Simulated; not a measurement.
# How settings change the result for ZrRu/ZrZn superlattice along [110] (96 atoms), part 2 of 3

Aim: see how far forces, energy and pressure of ZrRu/ZrZn superlattice along [110] (96 atoms) move when the settings change, and what each change costs. A setting counts as converged where the r.m.s. difference of forces stays under 1 % of the r.m.s. force.

Kohn-Sham DFT, PBE, PAW (set soft_2), plane waves.

The cell: 48 Zr, 40 Ru and 8 Zn. The host structure and its lattice constant were typed by rule, without a check against the phase diagram.

So far. Step 3 (Support functions medium): Forces differ from the reference by 0.84 meV/Å r.m.s., 0.26 % of their size, well within a tolerance of 1 %; the energy by -1.5 meV/atom. Step 4 (Functional revPBE): Forces differ from the reference by 5.8 meV/Å r.m.s., 1.8 % of their size; the pressure by +2.3 GPa.

### Step 5. RPW86 exchange with PBE correlation+rVV10

The model changes to rPW86 exchange with PBE correlation+rVV10: the semilocal functional is swapped along with the treatment of dispersion, so the differences belong to both.

This step: Kohn-Sham DFT, rPW86 exchange with PBE correlation+rVV10, PAW (set soft_2), plane waves.

The input, input.yaml:

```yaml
crystal:
  lattice:
    - [6.589, 0.0, 0.0]
    - [0.0, 9.31825, 0.0]
    - [0.0, 0.0, 27.55874]
  atoms:
    [... the 96 atom lines of step 2 ...]
kpoints:
  mp_grid: { grid: [3, 2, 1] }
hamiltonian:
  xc: { exchange: rpw86, correlation: pbe }
  dispersion: rvv10
scf:
  occupations: { method: fermi_dirac, width: 0.1 }
output:
  forces: true
  stress: true
  populations: true
  dos:
    method: { smearing: { sigma: 0.1 } }
    de: 0.1
    projected:
      site_lists:
        Ru: [Ru]
        Zn: [Zn]
        Zr: [Zr]
        ZrRu: [0, 1, 2, 3, 4, 5, 6, 7, 8, 9, 10, 11, 12, 13, 14, 15, 16, 17, 18, 19, 20, 21, 22, 23, 24, 25, 26, 27, 28, 29, 30, 31, 32, 33, 34, 35, 36, 37, 38, 39, 40, 41, 42, 43, 44, 45, 46, 47, 48, 49, 50, 51, 52, 53, 54, 55, 56, 57, 58, 59, 60, 61, 62, 63, 64, 65, 66, 67, 68, 69, 70, 71, 72, 74, 80, 82, 89, 91, 93, 95]
        ZrZn: [73, 75, 76, 77, 78, 79, 81, 83, 84, 85, 86, 87, 88, 90, 92, 94]
  eigenvalues: true
```

On the command line:

```sh
> dft run input.yaml --threads 8 --pin off --max-ram 15872MiB --backend cpu --events-out ev --progress --plain --runs-dir out
```

Numbers of over 12 decimals in the logs are rounded to 6 here.

Output:

```text
[...]
Crystal: 96 atoms, lattice volume = 1692.050 Å³
Basis set: ecut = 420 eV, 33009 PW (Γ), exchange–correlation on 100×144×432 points (8 copies of the dense FFT grid, shifted against one another)
Bands: 788, of which v1, the nominal top of the filled ones, is band 656 counted from 1 (655 counted from 0)
Symmetry: 1 space group operations
[...]
k-points: 4 of 6 (time reversal used)
[...]
rVV10 density: all electrons in the spheres
[...]
SCF iter   1: F=—  HF=-466057.279697 eV  |F-HF|=—  |Δ(HF+E_count)|=         —  Δρ=5.08e-3  dr2=1.73e0  ethr=1.77e-3  ⟨swp⟩=5.5  Hψ=10306  notcnv=0
[...]
SCF iter   9: F=—  HF=-466057.218123 eV  |F-HF|=—  |Δ(HF+E_count)|=   2.77e-6  Δρ=5.53e-6  dr2=1.63e-6  ethr=1.09e-9  ⟨swp⟩=2.0  Hψ=4677  notcnv=0
SCF iter  10: F=-466057.218122 eV  HF=-466057.218123 eV  |F-HF|=7.78e-8  |Δ(HF+E_count)|=   8.38e-8  Δρ=9.95e-7  dr2=8.93e-8  ethr=7.62e-12  ⟨swp⟩=3.5  Hψ=9932  notcnv=0
SCF 1 converged in 10 iterations: F = -466057.218122 eV  dr2 = 8.93e-8
[...]
SCF converged after 10 iterations
Free energy (F): -466057.218122 eV
[...]
Internal energy: -466055.871538 eV  (E = F + TS)
E sigma→0 (E₀):  -466056.544830 eV
Entropy (-TS):   -1.346585 eV (-14.027 meV/atom)
Fermi energy:    17.821217 eV
[...]
Σ components = -466057.218122   (vs F -466057.218122, Δ=0.00e0)
--- Forces (eV/Å), atoms counted from 1 ---
  atom   1  Zr     0.11567438    -0.14728160     0.00040435
  atom   2  Ru    -0.35983133    -0.08535784     0.33989513
  atom   3  Zr     0.61454457     0.25235137    -0.13853887
  atom   4  Ru    -0.33522424    -0.22437157     0.06530067
[...]
atom  96  Ru    -0.06413712     0.04838513    -0.06837900
  max |Σ_I F_I| component: 3.71e-4 eV/Å
--- Stress (GPa, compression-positive) ---
        2.693542       0.006726       0.023026
        0.006726       3.580981       0.006414
        0.023026       0.006414       5.507749
  P = ⅓ Tr σ = 3.9274 GPa (39.274 kbar)
--- Band table (eV) ---
[...]
--- Löwdin populations: 96 sites ---
  site symbol       q [e]
     0     Zr     11.9086
     1     Ru     16.1257
     2     Zr     11.8988
[...]
95     Ru     16.1677
  spilling = 0.007474 (of n_electrons = 1312.000000)
```

Elapsed: 1.7 min, on 8 threads of AMD EPYC 9R45, shared host; peak memory 10 GiB.

Keys that differ from the reference: hamiltonian.dispersion = "rvv10", hamiltonian.xc removed, hamiltonian.xc.correlation = "pbe" and hamiltonian.xc.exchange = "rpw86".

Forces differ from the reference by 47 meV/Å r.m.s., 14 % of their size; the pressure by +3.3 GPa.

### Step 6. Cutoff 600 eV

The basis is enlarged, to see how much basis error the reference still holds. It goes from 420 to 600 eV.

This step: Kohn-Sham DFT, PBE, PAW (set soft_2), plane waves.

input.yaml: that of step 5 with these lines changed.

```diff
@@ -10,4 +10,3 @@
 hamiltonian:
-  xc: { exchange: rpw86, correlation: pbe }
-  dispersion: rvv10
+  xc: pbe
 scf:
@@ -17,5 +16,5 @@
   stress: true
-  populations: true
+  populations: intrinsic
   dos:
-    method: { smearing: { sigma: 0.1 } }
+    method: { smearing: { sigma: 0.08 } }
     de: 0.1
@@ -29 +28,3 @@
   eigenvalues: true
+basis:
+  ecutwfc: "600 eV"
```

Output:

```text
[...]
Crystal: 96 atoms, lattice volume = 1692.050 Å³
Basis set: ecut = 600 eV, 56557 PW (Γ), exchange–correlation on 108×150×450 points (8 copies of the dense FFT grid, shifted against one another)
Bands: 788, of which v1, the nominal top of the filled ones, is band 656 counted from 1 (655 counted from 0)
Symmetry: 1 space group operations
[...]
k-points: 4 of 6 (time reversal used)
[...]
SCF iter   1: F=—  HF=-462578.934084 eV  |F-HF|=—  |Δ(HF+E_count)|=         —  Δρ=3.83e-3  dr2=1.15e0  ethr=1.77e-3  ⟨swp⟩=5.5  Hψ=10992  notcnv=0
[...]
SCF iter  10: F=—  HF=-462578.885634 eV  |F-HF|=—  |Δ(HF+E_count)|=   1.94e-8  Δρ=1.71e-6  dr2=2.97e-7  ethr=1.25e-10  ⟨swp⟩=2.0  Hψ=3883  notcnv=0
SCF iter  11: F=-462578.885634 eV  HF=-462578.885634 eV  |F-HF|=1.44e-8  |Δ(HF+E_count)|=   7.92e-9  Δρ=4.54e-7  dr2=1.58e-8  ethr=7.62e-12  ⟨swp⟩=7.2  Hψ=11118  notcnv=0
SCF 1 converged in 11 iterations: F = -462578.885634 eV  dr2 = 1.58e-8
[...]
SCF converged after 11 iterations
Free energy (F): -462578.885634 eV
[...]
Internal energy: -462577.528587 eV  (E = F + TS)
E sigma→0 (E₀):  -462578.207110 eV
Entropy (-TS):   -1.357047 eV (-14.136 meV/atom)
Fermi energy:    17.688423 eV
[...]
Σ components = -462578.885634   (vs F -462578.885634, Δ=0.00e0)
--- Forces (eV/Å), atoms counted from 1 ---
  atom   1  Zr     0.09446489    -0.10541997     0.15479078
  atom   2  Ru    -0.31532487    -0.07159349     0.30101408
  atom   3  Zr     0.55364523     0.22123694     0.02758292
  atom   4  Ru    -0.29563313    -0.21896069     0.06111865
[...]
atom  96  Ru    -0.07477187     0.04683468    -0.09882175
  max |Σ_I F_I| component: 1.47e-4 eV/Å
--- Stress (GPa, compression-positive) ---
       -0.537321       0.004142       0.028832
        0.004142       0.409230       0.010157
        0.028832       0.010157       2.121351
  P = ⅓ Tr σ = 0.6644 GPa (6.644 kbar)
--- Band table (eV) ---
[...]
--- intrinsic populations: 96 sites ---
  site symbol       q [e]
     0     Zr     12.0349
     1     Ru     16.2474
     2     Zr     12.0272
[...]
95     Ru     16.3091
  spilling = -0.000000 (of n_electrons = 1312.000000)
```

Run time: 2.8 min. Hardware: 8 threads; peak memory 11 GiB.

The program notes that it cut back its work space to fit the memory limit.

Forces differ from the reference by 0.08 meV/Å r.m.s., 0.025 % of their size, well within a tolerance of 1 %; the energy by -1.5 meV/atom. It took 2.8 min and 11 cycles; the reference's time can't be set against it, since the two runs asked for unlike analyses.

### Step 7. Γ point alone

Dropping to Γ tests how far the cell itself samples the zone.

input.yaml: that of step 6 with these lines changed.

```diff
@@ -8,3 +8,3 @@
 kpoints:
-  mp_grid: { grid: [3, 2, 1] }
+  mp_grid: { grid: [1, 1, 1] }
 hamiltonian:
@@ -28,3 +28 @@
   eigenvalues: true
-basis:
-  ecutwfc: "600 eV"
```

Output:

```text
[...]
Crystal: 96 atoms, lattice volume = 1692.050 Å³
Basis set: ecut = 420 eV, 33009 PW (Γ), exchange–correlation on 90×128×384 points (8 copies of the dense FFT grid, shifted against one another)
Bands: 788, of which v1, the nominal top of the filled ones, is band 656 counted from 1 (655 counted from 0)
Symmetry: 1 space group operations
[...]
k-points: 1
[...]
SCF iter   1: F=—  HF=-462560.631362 eV  |F-HF|=—  |Δ(HF+E_count)|=         —  Δρ=1.50e-2  dr2=1.10e1  ethr=1.77e-3  ⟨swp⟩=5.0  Hψ=2664  notcnv=0
[...]
SCF iter  11: F=-462559.891131 eV  HF=-462559.891131 eV  |F-HF|=3.09e-8  |Δ(HF+E_count)|=   8.61e-9  Δρ=8.36e-7  dr2=3.58e-8  ethr=7.62e-12  ⟨swp⟩=6.0  Hψ=2451  notcnv=0
SCF 1 converged in 11 iterations: F = -462559.891131 eV  dr2 = 3.58e-8
[...]
SCF converged after 11 iterations
Free energy (F): -462559.891131 eV
[...]
Internal energy: -462557.739602 eV  (E = F + TS)
E sigma→0 (E₀):  -462558.815366 eV
Entropy (-TS):   -2.151529 eV (-22.412 meV/atom)
Fermi energy:    17.789014 eV
[...]
--- Forces (eV/Å), atoms counted from 1 ---
  atom   1  Zr     0.16838164    -0.17684250     0.44009805
  atom   2  Ru    -0.33359426    -0.15151237     0.14987389
  atom   3  Zr     0.52704171     0.25483607     0.35398259
  atom   4  Ru    -0.35226928    -0.09146444     0.02454583
  atom   5  Zr    -0.12616236     0.56700332     0.38448504
  atom   6  Ru     0.06559247     0.13381675     0.04496944
  atom   7  Zr     0.29574010    -0.42103593     0.76295598
  atom   8  Ru     0.14140941     0.03719108     0.03117847
  atom   9  Zr    -0.63139867     0.02467320    -0.18469403
  atom  10  Ru     0.19337095    -0.07081382    -0.14717129
  atom  11  Zr     0.91304923    -0.08042708    -0.34594729
  atom  12  Ru    -0.17004951    -0.15817145    -0.25279075
  atom  13  Zr    -0.03695654    -0.46969199     0.05996742
  atom  14  Ru     0.00939658    -0.16067783    -0.06331154
[...]
atom  95  Zr     0.23092616     0.10615502     0.79101856
  atom  96  Ru    -0.10619661     0.04373978     0.04863338
  max |Σ_I F_I| component: 1.50e-4 eV/Å
--- Stress (GPa, compression-positive) ---
       -1.263704       0.016620       0.019647
        0.016620       1.668774      -0.015835
        0.019647      -0.015835       1.096989
  P = ⅓ Tr σ = 0.5007 GPa (5.007 kbar)
--- Band table (eV) ---
[...]
--- intrinsic populations: 96 sites ---
  site symbol       q [e]
     0     Zr     12.0661
     1     Ru     16.2570
     2     Zr     12.0590
[...]
95     Ru     16.2986
  spilling = -0.000000 (of n_electrons = 1312.000000)
```

The job ended after 13 s (8 threads; peak memory 3.5 GiB; 96 s of CPU time).

Forces differ from the reference by 158 meV/Å r.m.s., 49 % of their size, far over a tolerance of 1 %; the energy by +196 meV/atom and the pressure by -0.17 GPa. The setting is coarser than the default on purpose.

### Step 8. Support functions low

The level low is asked for. Here it resolves to the same grid and radius as in the run with support functions medium, so the basis is not new.

This step: Kohn-Sham DFT, PBE, PAW (set soft_2), localised support functions (low).

input.yaml, the sections that differ from step 7:

```yaml
kpoints:
  mp_grid: { grid: [3, 2, 1] }
scf:
  occupations: { method: fermi_dirac, width: 0.1 }
  eigensolver: { kind: { support_functions: { accuracy: low } } }
  mixing: { beta: 0.2 }
  max_iter: 150
output:
  forces: true
  stress: true
# crystal, hamiltonian: as in step 7
```

Output:

```text
[...]
Crystal: 96 atoms, lattice volume = 1692.050 Å³
Basis set: ecut = 420 eV, 33009 PW (Γ), exchange–correlation on 90×128×384 points (8 copies of the dense FFT grid, shifted against one another)
Bands: 788, of which v1, the nominal top of the filled ones, is band 656 counted from 1 (655 counted from 0)
Symmetry: 1 space group operations
k-points: 4 of 6 (time reversal used)
[...]
Eigensolver: Support functions (low, 30×48×144 points, laid for a spacing of at most 0.228497 Å, radius 3.927833 Å, 3 species' potentials softened for the grid, 2 wholly corrected for its errors in the mean over positions, 3 with the egg-box correction, energy correction by stochastic trace)
[...]
SCF iter   1: F=—  HF=-462771.565491 eV  |F-HF|=—  |Δ(HF+E_count)|=         —  Δρ=2.60e-1  dr2=2.91e3  ethr=1.00e-1
[...]
SCF iter  15: F=—  HF=-462578.769372 eV  |F-HF|=—  |Δ(HF+E_count)|=   4.77e-3  Δρ=4.09e-5  dr2=3.44e-5  ethr=6.67e-9  κ⁻¹=1.4e-5(r=7)
SCF iter  16: F=-462578.773558 eV  HF=-462578.773565 eV  |F-HF|=6.40e-6  |Δ(HF+E_count)|=   4.19e-3  Δρ=1.52e-5  dr2=4.25e-6  ethr=2.62e-9
SCF 1 converged in 16 iterations: F = -462578.878987 eV  dr2 = 4.25e-6
[...]
SCF converged after 16 iterations
[...]
Free energy (F): -462578.878987 eV
[...]
Internal energy: -462577.524711 eV  (E = F + TS)
E sigma→0 (E₀):  -462578.201849 eV
Entropy (-TS):   -1.354275 eV (-14.107 meV/atom)
Fermi energy:    17.689366 eV
[...]
Σ components = -462578.878987   (vs F -462578.878987, Δ=0.00e0)
--- Forces (eV/Å), atoms counted from 1 ---
  atom   1  Zr     0.09470794    -0.10366373     0.15504474
  atom   2  Ru    -0.31518455    -0.07138309     0.30088059
  atom   3  Zr     0.55200807     0.22060574     0.02691441
  atom   4  Ru    -0.29536270    -0.21956927     0.06079008
[...]
atom  96  Ru    -0.07605034     0.04659150    -0.10148250
  max |Σ_I F_I| component: 1.89e-2 eV/Å
--- Stress (GPa, compression-positive) ---
       -0.502898       0.004434       0.028506
        0.004433       0.430042       0.010136
        0.028505       0.010135       2.143731
  P = ⅓ Tr σ = 0.6903 GPa (6.903 kbar)
--- Band table (eV) ---
[...]
```

Run time: 1.7 min. Hardware: 8 threads; peak memory 4.8 GiB.

Keys that differ from the reference: support_functions.accuracy = "low", scf.max_iter = 150 and scf.mixing.beta = 0.2.

Forces differ from the reference by 1.3 meV/Å r.m.s., 0.40 % of their size, within a tolerance of 1 %; the energy by -1.5 meV/atom.

### Step 9. Cost against change

Each row is set against the plane-wave reference (Kohn-Sham DFT, PBE, PAW (set soft_2), plane waves; r.m.s. force component 0.326 eV/Å). Energies are set beside the reference only for runs with its functional, potentials and electron count. The program adds a Pulay correction for the finite basis to its stress, so pressure follows the cutoff otherwise than in a code without one. Times are for 8 threads of AMD EPYC 9R45, shared host. The reference's time includes the DOS, ELF and grids, which some other runs skip.

| run | Δ force, r.m.s. (meV/Å) | share of r.m.s. force (%) | Δ energy (meV/atom) | Δ pressure (GPa) | cycles | time | host memory (GiB) |
| --- | --- | --- | --- | --- | --- | --- | --- |
| reference | - | - | - | - | 11 | 1.8 min | 10 |
| support functions medium | 0.838 | 0.257 | -1.45 | 0.0157 | 19 | 2 min | 4.8 |
| functional revPBE | 5.75 | 1.76 | - | 2.26 | 11 | 98 s | 10 |
| rPW86 exchange with PBE correlation+rVV10 | 47.1 | 14.5 | - | 3.25 | 10 | 1.7 min | 10 |
| cutoff 600 eV | 0.08 | 0.0245 | -1.52 | -0.0099 | 11 | 2.8 min | 11 |
| Γ point alone | 158 | 48.6 | 196 | -0.174 | 11 | 13 s | 3.5 |
| support functions low | 1.31 | 0.404 | -1.45 | 0.0159 | 16 | 1.7 min | 4.8 |

### Step 10. The reference in detail

The comparisons rest on this run, so its electronic structure is set out here.

Length of the force by element:

| element | coordination | atoms | mean length of the force (eV/Å) | spread | least | most |
| --- | --- | --- | --- | --- | --- | --- |
| Ru | all | 40 | 0.431 | 0.196 | 0.0937 | 0.895 |
| Zn | all | 8 | 0.446 | 0.131 | 0.294 | 0.655 |
| Zr | all | 48 | 0.589 | 0.26 | 0.0759 | 1.27 |

By region:

| region | atoms | mean length of the force (eV/Å) |
| --- | --- | --- |
| ZrRu | 80 | 0.514 |
| ZrZn | 16 | 0.497 |

States in the cell by windows of 0.5 eV, zero at the Fermi level; the larger projections on atomic orbitals stand beside the total:

| from (eV) | to (eV) | total | ZrRu | Ru d | Zr d | ZrZn | Zn d | Zr s |
| --- | --- | --- | --- | --- | --- | --- | --- | --- |
| -10 | -8 | 0.0 | 0.0 | 0.0 | 0.0 | 0.0 | 0.0 | 0.0 |
| -8 | -7.5 | 0.4 | 0.1 | 0.0 | 0.0 | 0.3 | 0.1 | 0.2 |
| -7.5 | -7 | 76.0 | 0.8 | 0.1 | 1.3 | 75.2 | 72.9 | 0.9 |
| -7 | -6.5 | 6.9 | 0.9 | 0.0 | 0.1 | 6.1 | 4.9 | 1.0 |
| -6.5 | -6 | 2.0 | 1.7 | 0.0 | 0.0 | 0.4 | 0.0 | 1.1 |
| -6 | -5.5 | 7.2 | 4.4 | 0.2 | 0.5 | 2.8 | 0.2 | 3.1 |
| -5.5 | -5 | 7.2 | 4.6 | 0.4 | 1.0 | 2.5 | 0.1 | 2.5 |
| -5 | -4.5 | 16.9 | 14.1 | 4.0 | 4.6 | 2.8 | 0.1 | 3.3 |
| -4.5 | -4 | 47.9 | 46.1 | 20.4 | 13.9 | 1.8 | 0.1 | 6.0 |
| -4 | -3.5 | 64.4 | 61.5 | 35.1 | 18.3 | 2.7 | 0.1 | 5.2 |
| -3.5 | -3 | 59.9 | 56.8 | 37.0 | 17.0 | 2.7 | 0.1 | 2.9 |
| -3 | -2.5 | 83.0 | 79.5 | 58.3 | 21.0 | 2.9 | 0.1 | 1.0 |
| -2.5 | -2 | 73.7 | 68.2 | 51.1 | 17.2 | 4.4 | 0.1 | 1.3 |
| -2 | -1.5 | 74.5 | 68.3 | 51.4 | 15.2 | 4.5 | 0.1 | 2.3 |
| -1.5 | -1 | 47.3 | 40.9 | 25.9 | 13.4 | 4.4 | 0.1 | 3.1 |
| -1 | -0.5 | 23.8 | 16.2 | 5.0 | 13.0 | 5.6 | 0.2 | 2.5 |
| -0.5 | 0 | 16.6 | 11.8 | 4.8 | 8.5 | 3.3 | 0.1 | 1.1 |
| 0 | 0.5 | 31.8 | 26.2 | 14.4 | 13.8 | 3.9 | 0.0 | 0.7 |
| 0.5 | 1 | 59.5 | 49.7 | 21.5 | 32.0 | 7.6 | 0.1 | 1.7 |

The curve was stored every 0.100 eV, coarse against its broadening of 0.08 eV, so these counts are rough.

The stored curve holds about 608 of the 1312 electrons; the rest, give or take the few that broadening carries across the Fermi level, lie in deeper levels below its range.

The levels nearest the highest filled one (over half full), pooled over k-points and spins:

| level less the highest filled one (eV) | occupation |
| --- | --- |
| -0.0604 | 1.32 |
| -0.0564 | 1.30 |
| -0.0487 | 1.27 |
| -0.0344 | 1.20 |
| -0.0316 | 1.19 |
| 0 | 1.03 |
| 0.0185 | 0.941 |
| 0.0216 | 0.926 |
| 0.0263 | 0.903 |
| 0.0392 | 0.839 |
| 0.0495 | 0.789 |
| 0.066 | 0.712 |

Planar average of the electrostatic potential energy along the normal, with the Fermi level as zero, after a running mean with a triangular window 4 Å wide at its base:

| height (Å) | potential energy (eV) |
| --- | --- |
| 0.0 | -11.05 |
| 0.7 | -11.24 |
| 1.6 | -11.28 |
| 2.3 | -11.38 |
| 3.2 | -11.34 |
| 3.9 | -11.36 |
| 4.7 | -11.40 |
| 5.5 | -11.32 |
| 6.3 | -11.37 |
| 7.0 | -11.48 |
| 7.9 | -11.48 |
| 8.6 | -11.50 |
| 9.3 | -11.42 |
| 10.2 | -11.30 |
| 10.9 | -11.36 |
| 11.8 | -11.44 |
| 12.5 | -11.40 |
| 13.3 | -11.44 |
| 14.1 | -11.43 |
| 14.9 | -11.38 |
| 15.6 | -11.45 |
| 16.5 | -11.49 |
| 17.2 | -11.47 |
| 18.1 | -11.47 |
| 18.8 | -11.33 |
| 19.5 | -11.26 |
| 20.4 | -11.26 |
| 21.1 | -10.67 |
| 22.0 | -9.49 |
| 22.7 | -8.66 |
| 23.5 | -8.15 |
| 24.3 | -8.09 |
| 25.1 | -8.33 |
| 25.8 | -8.82 |
| 26.7 | -9.93 |
| 27.4 | -10.92 |

Electrostatic potential energy in the ca plane at fractional y = 0.000, with atoms of Zr and Ru and Zn within 0.2 Å of it. With pseudopotentials it is smooth inside the atoms' cores, unlike the true potential.

Values in eV, 10 rows by 16 columns, each cell a mean:
```
 15  -2 -38   9  15  14 -32 -19  14  14  -1 -41   7  16  16 -20
-28  13   8  10 -36   4   8  10 -13 -33  12   7  14 -11   5  10
-53  15  16   4 -68 -10  17  17 -30 -56  13  16  14 -23  -2  17
 -8   9  -6  11 -19   8   3   5   3  -7   8  -9  13   3  11   5
 18 -10 -53   7  18  15 -37 -27  16  18 -10 -55   6  19  17 -27
 14  -4 -39   9  16  14 -32 -23  15  16  -2 -36  10  17  16 -22
-30  13   8  11 -34   4   7   9 -10 -25  14  10  15  -8   6   9
-55  14  16   5 -68 -11  17  16 -33 -55  14  17  14 -23  -2  17
 -9   8  -8  10 -21   7   0   5  -2 -13  10  -5  13   0  10   5
 18  -9 -54   6  17  14 -41 -26  16  17  -5 -54   4  19  17 -27
```
Columns run along c (16.0 Å, from fractional 0.42 to 1.00 of the cell; values clipped at the 3rd and 97th percentile), rows up along a (6.6 Å). Atoms in or near the plane, at fractional coordinates: Zr at (0.00, 0.00), Zr at (0.00, 0.49), Zr at (0.50, 0.01), Ru at (0.58, 0.24), Zr at (0.50, 0.50), Ru at (0.58, 0.75), Zr at (0.66, 0.00), Ru at (0.74, 0.25), Zr at (0.66, 0.49), Ru at (0.75, 0.76), Zr at (0.83, 0.00), Zn at (0.91, 0.25), Zr at (0.83, 0.51), Zn at (0.91, 0.76).

[end of part 2 of 3]

[Logs are printed without paths, hosts, clocks, repeated set-up lines and the standing remarks that a program may print on its own settings, such as how far it seeks lower states.]

[Hosts, paths, dates, database ids (printed as entryN), source tags and the programs' standing remarks are cut or masked in the printed files.]
